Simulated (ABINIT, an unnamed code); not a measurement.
**SiC (Moissanite 3C): elastic constants by linear response**

Aim: elastic and dielectric response of SiC (Moissanite 3C).

Main program and level: ABINIT 10.8.3; DFT LDA, scalar-relativistic, plane waves, PseudoDojo norm-conserving pseudopotentials.

The experiments to compare with:

For SiC, 3C polytype (zincblende) (single crystals from silicon oxide and carbon black reaction at 2800 K, annealed in air), “On melting of silicon carbide under pressure” (2012, arxiv:1210.3244) quotes earlier work: lattice constant a (a of cubic 3C-SiC starting crystals) 4.357 Å [Starting-material characterisation; no method, uncertainty or temperature given].

“Infrared properties of SiC particles” (1999, arxiv:astro-ph/9903031) quotes from earlier work for SiC, 3C (beta, cubic zinc blende) (literature average; scatter up to 0.2): ε∞ (high-frequency dielectric constant) 6.49 [average of published experimental values; polytype label garbled in the row, 3C inferred …].

For SiC, 3C zinc blende (undoped polycrystalline, with stacking faults), “Role of Spin, Phonon and Plasmon Dynamics on Ferromagnetism in Cr doped 3C-SiC” (2018, arxiv:1810.03146) gives, by Raman scattering, 488 nm: Raman mode (TO at Gamma) 796 cm⁻¹ [overlaps with a disorder-induced band at 789 cm-1; sample has stacking faults …].

For SiC, 3C (zinc blende) (high-purity CVD 3C-SiC wafer, 292 K), “Optical properties of silicon carbide for astrophysical applications I. New laboratory infrared reflectance spectra and optical constants” (2008, arxiv:0803.1210) gives, by FTIR reflectance, classical dispersion analysis: infrared mode (TO at Gamma) about 797.5 cm⁻¹ [TO position from reflectance band and dispersion fit; imperfect surface polish].

## Step 1: Starting point

Symmetry: F-43m, No. 216, cubic system. The conventional cell has a = 4.358 Å, b = 4.358 Å, c = 4.358 Å, α = 90.00°, β = 90.00°, γ = 90.00°. Nearest to Si lie 4 C at 1.89 Å. Nearest to C lie 4 Si at 1.89 Å. Farther neighbours are not listed.

## Step 2: A first look

A first run with smearing and empty bands tells whether the crystal has a gap, which decides between fixed occupations and smearing later on.

Contents of probe.abi:

```
# ground state
tolvrs 1.0d-08
prtden 1
prtwf 1

# basis, mesh and filling
ecut 48.0
ecutsm 3.0
ngkpt 8 8 8
nshiftk 1
shiftk 0.0 0.0 0.0
istwfk *1
occopt 7
tsmear 0.005
nband 9
nstep 100
diemac 9.0
prtebands 0
prtgsr 0
useylm 1

# cell and atoms
acell 5.82332589 5.82332589 5.82332589
rprim 
    -0.7071067812 0.0 0.7071067812
    0.0 0.7071067812 0.7071067812
    -0.7071067812 0.7071067812 0.0
ntypat 2
znucl 14 6
natom 2
typat 1 2
xred 
    0.0 0.0 0.0
    0.25 0.25 0.25
pp_dirpath "./pseudo"
pseudos "Si.upf, C.upf"
```

Command:

```bash
$ OMP_NUM_THREADS=1 mpirun -n 4 abinit probe.abi > probe.log
```

Numbers of over 12 decimals in the logs are rounded to 6 here.

probe.abo, the main output file:

```text
[banners, grids, parts of the stress and lines that vanish by symmetry left out]
- input  file    -> probe.abi
- output file    -> probe.abo
- root for input  files -> probei
[...]
Symmetries : space group F-4 3 m (#216); Bravais cF (face-center cubic)
[...]
mpw =        2252          nfft =       64000          nkpt =          29
[...]
== DATASET  1 ==================================================================
[...]
cutoff_energies: {ecut:  48.0, pawecutdg:  -1.0, }
[...]
ETOT  1  -10.200995628022    -1.020E+01 1.157E-01 8.039E+02
 ETOT  2  -10.256045671064    -5.505E-02 4.962E-03 4.616E+02
 ETOT  3  -10.316492677506    -6.045E-02 3.114E-03 2.606E-01
 ETOT  4  -10.316536070085    -4.339E-05 1.170E-03 4.956E-03
 ETOT  5  -10.316536537502    -4.674E-07 1.837E-04 2.761E-04
 ETOT  6  -10.316536569049    -3.155E-08 7.183E-05 9.011E-06
 ETOT  7  -10.316536570261    -1.212E-09 1.999E-05 1.025E-07
 ETOT  8  -10.316536570275    -1.391E-11 5.757E-06 2.185E-11
 At SCF step    8       vres2   =  2.18E-11 < tolvrs=  1.00E-08 =>converged.
[...]
sigma(1 1)=  1.65577104E-04  sigma(3 2)=  0.00000000E+00
  sigma(2 2)=  1.65577104E-04  sigma(3 1)=  0.00000000E+00
  sigma(3 3)=  1.65577104E-04  sigma(2 1)=  0.00000000E+00
[...]
convergence: {deltae: -1.391E-11, res2:  2.185E-11, residm:  5.757E-06, diffor: null, }
etotal    :  -1.03165366E+01
[...]
sigma(1 1)=  1.65577104E-04  sigma(3 2)=  0.00000000E+00
  sigma(2 2)=  1.65577104E-04  sigma(3 1)=  0.00000000E+00
  sigma(3 3)=  1.65577104E-04  sigma(2 1)=  0.00000000E+00
[...]
- sigma(1 1)=  4.87144657E+00  sigma(3 2)=  0.00000000E+00
- sigma(2 2)=  4.87144657E+00  sigma(3 1)=  0.00000000E+00
- sigma(3 3)=  4.87144657E+00  sigma(2 1)=  0.00000000E+00
[...]
fcart     -0.0000000000E+00 -0.0000000000E+00 -0.0000000000E+00
           strten      1.6557710353E-04  1.6557710353E-04  1.6557710353E-04
================================================================================

[key lines of the parts left out:]
pressure_GPa:  -4.8714E+00
```

Wall time 14 s (4 MPI ranks of AMD EPYC (Zen 3), shared host); 54 s of CPU time.

This step gave:

| Quantity | Value |
| --- | --- |
| volume per atom | 10.35 Å³ |
| pressure | -4.871 GPa |
| gap on the k-mesh | 1.328 eV |

A gap of 1.3 eV opens on this mesh, so the crystal is taken as an insulator.

## Step 3: Relaxing the cell and atoms

The harmonic expansion needs vanishing forces, and a free crystal bears no stress, so cell and atoms are brought to rest. Stress is more sensitive to the basis than forces are: the last 3 Ha under the cutoff are smoothed with ecutsm.

Contents of relax.abi:

```
# relaxation
ionmov 2
optcell 2
dilatmx 1.08
ntime 40
tolmxf 1.0d-05
tolvrs 1.0d-14
prtwf 0
prtden 0
chksymtnons 0

# basis, mesh and filling
ecut 48.0
ecutsm 3.0
ngkpt 10 10 10
nshiftk 1
shiftk 0.0 0.0 0.0
istwfk *1
occopt 1
nband 4
nstep 100
diemac 9.0
prtebands 0
prtgsr 0
useylm 1

# cell and atoms
acell 5.82332589 5.82332589 5.82332589
rprim 
    -0.7071067812 0.0 0.7071067812
    0.0 0.7071067812 0.7071067812
    -0.7071067812 0.7071067812 0.0
ntypat 2
znucl 14 6
natom 2
typat 1 2
xred 
    0.0 0.0 0.0
    0.25 0.25 0.25
pp_dirpath "./pseudo"
pseudos "Si.upf, C.upf"
```

Command:

```bash
$ OMP_NUM_THREADS=1 mpirun -n 4 abinit relax.abi > relax.log
```

relax.abo, the main output file:

```text
[banners, grids, parts of the stress and lines that vanish by symmetry left out]
- input  file    -> relax.abi
- output file    -> relax.abo
- root for input  files -> relaxi
[...]
Symmetries : space group F-4 3 m (#216); Bravais cF (face-center cubic)
[...]
mpw =        2818          nfft =       64000          nkpt =          47
[...]
== DATASET  1 ==================================================================
[...]
cutoff_energies: {ecut:  48.0, pawecutdg:  -1.0, }
[...]
ETOT  1  -10.216176489293    -1.022E+01 1.890E-01 7.021E+02
 ETOT  2  -10.273713446025    -5.754E-02 2.104E-05 3.263E+02
 ETOT  3  -10.316460141704    -4.275E-02 6.862E-04 9.530E-01
 ETOT  4  -10.316574202783    -1.141E-04 1.412E-06 1.917E-02
 ETOT  5  -10.316575842716    -1.640E-06 2.493E-08 2.425E-04
[...]
At SCF step   11       vres2   =  8.83E-16 < tolvrs=  1.00E-14 =>converged.
[...]
sigma(1 1)=  1.65754820E-04  sigma(3 2)=  0.00000000E+00
  sigma(2 2)=  1.65754820E-04  sigma(3 1)=  0.00000000E+00
  sigma(3 3)=  1.65754820E-04  sigma(2 1)=  0.00000000E+00
[...]
convergence: {deltae: -1.101E-13, res2:  8.833E-16, residm:  1.809E-19, diffor: null, }
etotal    :  -1.03165759E+01
[...]
ETOT  1  -10.316382316552    -1.032E+01 1.783E-03 3.620E+00
[...]
At SCF step    9       vres2   =  8.48E-17 < tolvrs=  1.00E-14 =>converged.
[...]
sigma(1 1)=  5.62069950E-05  sigma(3 2)=  0.00000000E+00
  sigma(2 2)=  5.62069950E-05  sigma(3 1)=  0.00000000E+00
  sigma(3 3)=  5.62069950E-05  sigma(2 1)=  0.00000000E+00
[...]
convergence: {deltae: -7.105E-14, res2:  8.479E-17, residm:  6.955E-19, diffor: null, }
etotal    :  -1.03168073E+01
[...]
ETOT  1  -10.316728566559    -1.032E+01 4.698E-06 9.178E-01
[...]
At SCF step    9       vres2   =  3.79E-17 < tolvrs=  1.00E-14 =>converged.
[...]
sigma(1 1)= -1.41309462E-06  sigma(3 2)=  0.00000000E+00
  sigma(2 2)= -1.41309462E-06  sigma(3 1)=  0.00000000E+00
  sigma(3 3)= -1.41309462E-06  sigma(2 1)=  0.00000000E+00
[...]
convergence: {deltae: -9.592E-14, res2:  3.794E-17, residm:  1.507E-19, diffor: null, }
etotal    :  -1.03168357E+01
[...]
ETOT  1  -10.316835699048    -1.032E+01 5.259E-12 5.482E-04
[...]
ETOT  6  -10.316835763059    -2.949E-13 5.958E-17 1.677E-13
 ETOT  7  -10.316835763059    -6.040E-14 5.322E-19 6.475E-15
 At SCF step    7       vres2   =  6.47E-15 < tolvrs=  1.00E-14 =>converged.
[...]
sigma(1 1)=  1.13379374E-08  sigma(3 2)=  0.00000000E+00
  sigma(2 2)=  1.13379374E-08  sigma(3 1)=  0.00000000E+00
  sigma(3 3)=  1.13379374E-08  sigma(2 1)=  0.00000000E+00
[...]
convergence: {deltae: -6.040E-14, res2:  6.475E-15, residm:  5.322E-19, diffor: null, }
etotal    :  -1.03168358E+01
[...]
At Broyd/MD step   4, gradients are converged :
[...]
sigma(1 1)=  1.13379374E-08  sigma(3 2)=  0.00000000E+00
  sigma(2 2)=  1.13379374E-08  sigma(3 1)=  0.00000000E+00
  sigma(3 3)=  1.13379374E-08  sigma(2 1)=  0.00000000E+00
[...]
- sigma(1 1)=  3.33573636E-04  sigma(3 2)=  0.00000000E+00
- sigma(2 2)=  3.33573636E-04  sigma(3 1)=  0.00000000E+00
- sigma(3 3)=  3.33573636E-04  sigma(2 1)=  0.00000000E+00
[...]
fcart     -0.0000000000E+00 -0.0000000000E+00 -0.0000000000E+00
           strten      1.1337937426E-08  1.1337937427E-08  1.1337937427E-08
================================================================================

[key lines of the parts left out:]
pressure_GPa:  -3.3357E-04
Total energy (etotal) [Ha]= -1.03168357630595E+01
```

Run time: 43 s. Hardware: 4 MPI ranks; 2.7 min of CPU time.

The steps of the relaxation:

```csv
step,energy less that of the first step (eV),largest force (eV/Å),volume (Å³)
1,0.0000,0.0000,20.69
2,-0.0063,0.0000,20.38
3,-0.0071,0.0000,20.23
4,-0.0071,0.0000,20.24
```

```csv
"conventional cell, symmetrised",before,after,change
a (Å),4.358,4.326,-0.7 %
b (Å),4.358,4.326,-0.7 %
c (Å),4.358,4.326,-0.7 %
volume (Å³/atom),10.35,10.12,-2.2 %
```

The relaxed structure:

```xyz
2
Lattice="-2.1629 0.0000 2.1629 0.0000 2.1629 2.1629 -2.1629 2.1629 0.0000" Properties=species:S:1:pos:R:3 pbc="T T T"
Si    0.0000    0.0000    0.0000
C    -1.0814    1.0814    1.0814
```

This step gave:

```yaml
volume_per_atom: 10.12 Å³
pressure: -3.34e-4 GPa
```

The volume changes by -2.2 % in this run and stands -2.2 % from the first cell.

## Step 4: Ground state

The response is built on these wavefunctions, so the potential is converged far more tightly than an energy would need. The mesh is shifted off Γ, since shifted meshes converge sums over the zone faster. ecutsm smooths the kinetic energy at the cutoff, which the strain response needs since the basis changes with the cell.

Contents of gs.abi:

```
# ground state
tolvrs 1.0d-16
prtden 1
prtwf 1

# basis, mesh and filling
ecut 48.0
ecutsm 3.0
ngkpt 8 8 8
nshiftk 4
shiftk 
    0.5 0.5 0.5
    0.5 0.0 0.0
    0.0 0.5 0.0
    0.0 0.0 0.5
istwfk *1
occopt 1
nband 4
nstep 100
diemac 9.0
prtebands 0
prtgsr 0
useylm 1

# cell and atoms
acell 5.780195898 5.780195898 5.780195898
rprim 
    -0.7071067812 0.0 0.7071067812
    0.0 0.7071067812 0.7071067812
    -0.7071067812 0.7071067812 0.0
ntypat 2
znucl 14 6
natom 2
typat 1 2
xred 
    0.0 0.0 0.0
    0.25 0.25 0.25
pp_dirpath "./pseudo"
pseudos "Si.upf, C.upf"
```

Command:

```bash
$ OMP_NUM_THREADS=1 mpirun -n 4 abinit gs.abi > gs.log
```

gs.abo, the main output file:

```text
[banners, grids, parts of the stress and lines that vanish by symmetry left out]
- input  file    -> gs.abi
- output file    -> gs.abo
- root for input  files -> gsi
[...]
Symmetries : space group F-4 3 m (#216); Bravais cF (face-center cubic)
[...]
mpw =        2187          nfft =       64000          nkpt =          60
[...]
== DATASET  1 ==================================================================
[...]
cutoff_energies: {ecut:  48.0, pawecutdg:  -1.0, }
[...]
ETOT  1  -10.216098694671    -1.022E+01 2.843E-01 7.127E+02
 ETOT  2  -10.276459824854    -6.036E-02 3.452E-05 3.123E+02
 ETOT  3  -10.316714282605    -4.025E-02 6.185E-04 1.065E+00
 ETOT  4  -10.316840530572    -1.262E-04 1.411E-06 1.496E-02
 ETOT  5  -10.316841780292    -1.250E-06 1.946E-08 2.881E-04
[...]
ETOT 11  -10.316841810570    -5.151E-14 1.609E-19 1.186E-15
 ETOT 12  -10.316841810570    -3.908E-14 2.194E-21 1.014E-17
 At SCF step   12       vres2   =  1.01E-17 < tolvrs=  1.00E-16 =>converged.
[...]
sigma(1 1)=  6.25206689E-08  sigma(3 2)=  0.00000000E+00
  sigma(2 2)=  6.25206689E-08  sigma(3 1)=  0.00000000E+00
  sigma(3 3)=  6.25206689E-08  sigma(2 1)=  0.00000000E+00
[...]
convergence: {deltae: -3.908E-14, res2:  1.014E-17, residm:  2.194E-21, diffor: null, }
etotal    :  -1.03168418E+01
[...]
sigma(1 1)=  6.25206689E-08  sigma(3 2)=  0.00000000E+00
  sigma(2 2)=  6.25206689E-08  sigma(3 1)=  0.00000000E+00
  sigma(3 3)=  6.25206689E-08  sigma(2 1)=  0.00000000E+00
[...]
- sigma(1 1)=  1.83942159E-03  sigma(3 2)=  0.00000000E+00
- sigma(2 2)=  1.83942159E-03  sigma(3 1)=  0.00000000E+00
- sigma(3 3)=  1.83942159E-03  sigma(2 1)=  0.00000000E+00
[...]
fcart     -0.0000000000E+00 -0.0000000000E+00 -0.0000000000E+00
           strten      6.2520668934E-08  6.2520668934E-08  6.2520668935E-08
================================================================================

[key lines of the parts left out:]
pressure_GPa:  -1.8394E-03
```

Wall time 19 s (4 MPI ranks).

Numbers from this step:

```
pressure : -0.001839 GPa
```

The cell stands at -0.0018 GPa, close enough for phonons.

## Step 5: The gap at rest

Empty bands on the ground state's density check that the gap assumed so far is there in this cell.

Contents of gap.abi:

```
# empty bands on the ground state's density
iscf -2
getden_filepath "gso_DEN"
tolwfr 1.0d-12
nbdbuf 2
prtwf 0

# basis, mesh and filling
ecut 48.0
ecutsm 3.0
ngkpt 12 12 12
nshiftk 1
shiftk 0.0 0.0 0.0
istwfk *1
occopt 1
nband 8
nstep 100
diemac 9.0
prtebands 0
prtgsr 0
useylm 1

# cell and atoms
acell 5.780195898 5.780195898 5.780195898
rprim 
    -0.7071067812 0.0 0.7071067812
    0.0 0.7071067812 0.7071067812
    -0.7071067812 0.7071067812 0.0
ntypat 2
znucl 14 6
natom 2
typat 1 2
xred 
    0.0 0.0 0.0
    0.25 0.25 0.25
pp_dirpath "./pseudo"
pseudos "Si.upf, C.upf"
```

Command:

```bash
$ OMP_NUM_THREADS=1 mpirun -n 4 abinit gap.abi > gap.log
```

gap.abo, the main output file:

```text
[banners, grids, parts of the stress and lines that vanish by symmetry left out]
- input  file    -> gap.abi
- output file    -> gap.abo
- root for input  files -> gapi
[...]
Symmetries : space group F-4 3 m (#216); Bravais cF (face-center cubic)
[...]
mpw =        2200          nfft =       64000          nkpt =          72
[...]
== DATASET  1 ==================================================================
[...]
cutoff_energies: {ecut:  48.0, pawecutdg:  -1.0, }
[...]
-outvars: echo values of variables after computation
            acell      5.7801958980E+00  5.7801958980E+00  5.7801958980E+00 Bohr
================================================================================
```

It took 19 s on 4 MPI ranks; 69 s of CPU time.

Numbers from this step:

```yaml
gap_on_the_k_mesh: 1.311 eV
```

In this cell the gap on the mesh is 1.3 eV, indirect (smallest direct 4.6 eV), so fixed occupations hold.

(Continued in part 2 of 4.)

[Host names and launcher messages were left out of these logs when they were recorded.]

[Logs are printed without paths, hosts, clocks, repeated set-up lines and the standing remarks that a program may print on its own settings, such as how far it seeks lower states.]

[Hosts, paths, dates, database ids (printed as entryN), source tags and the programs' standing remarks are cut or masked in the printed files.]
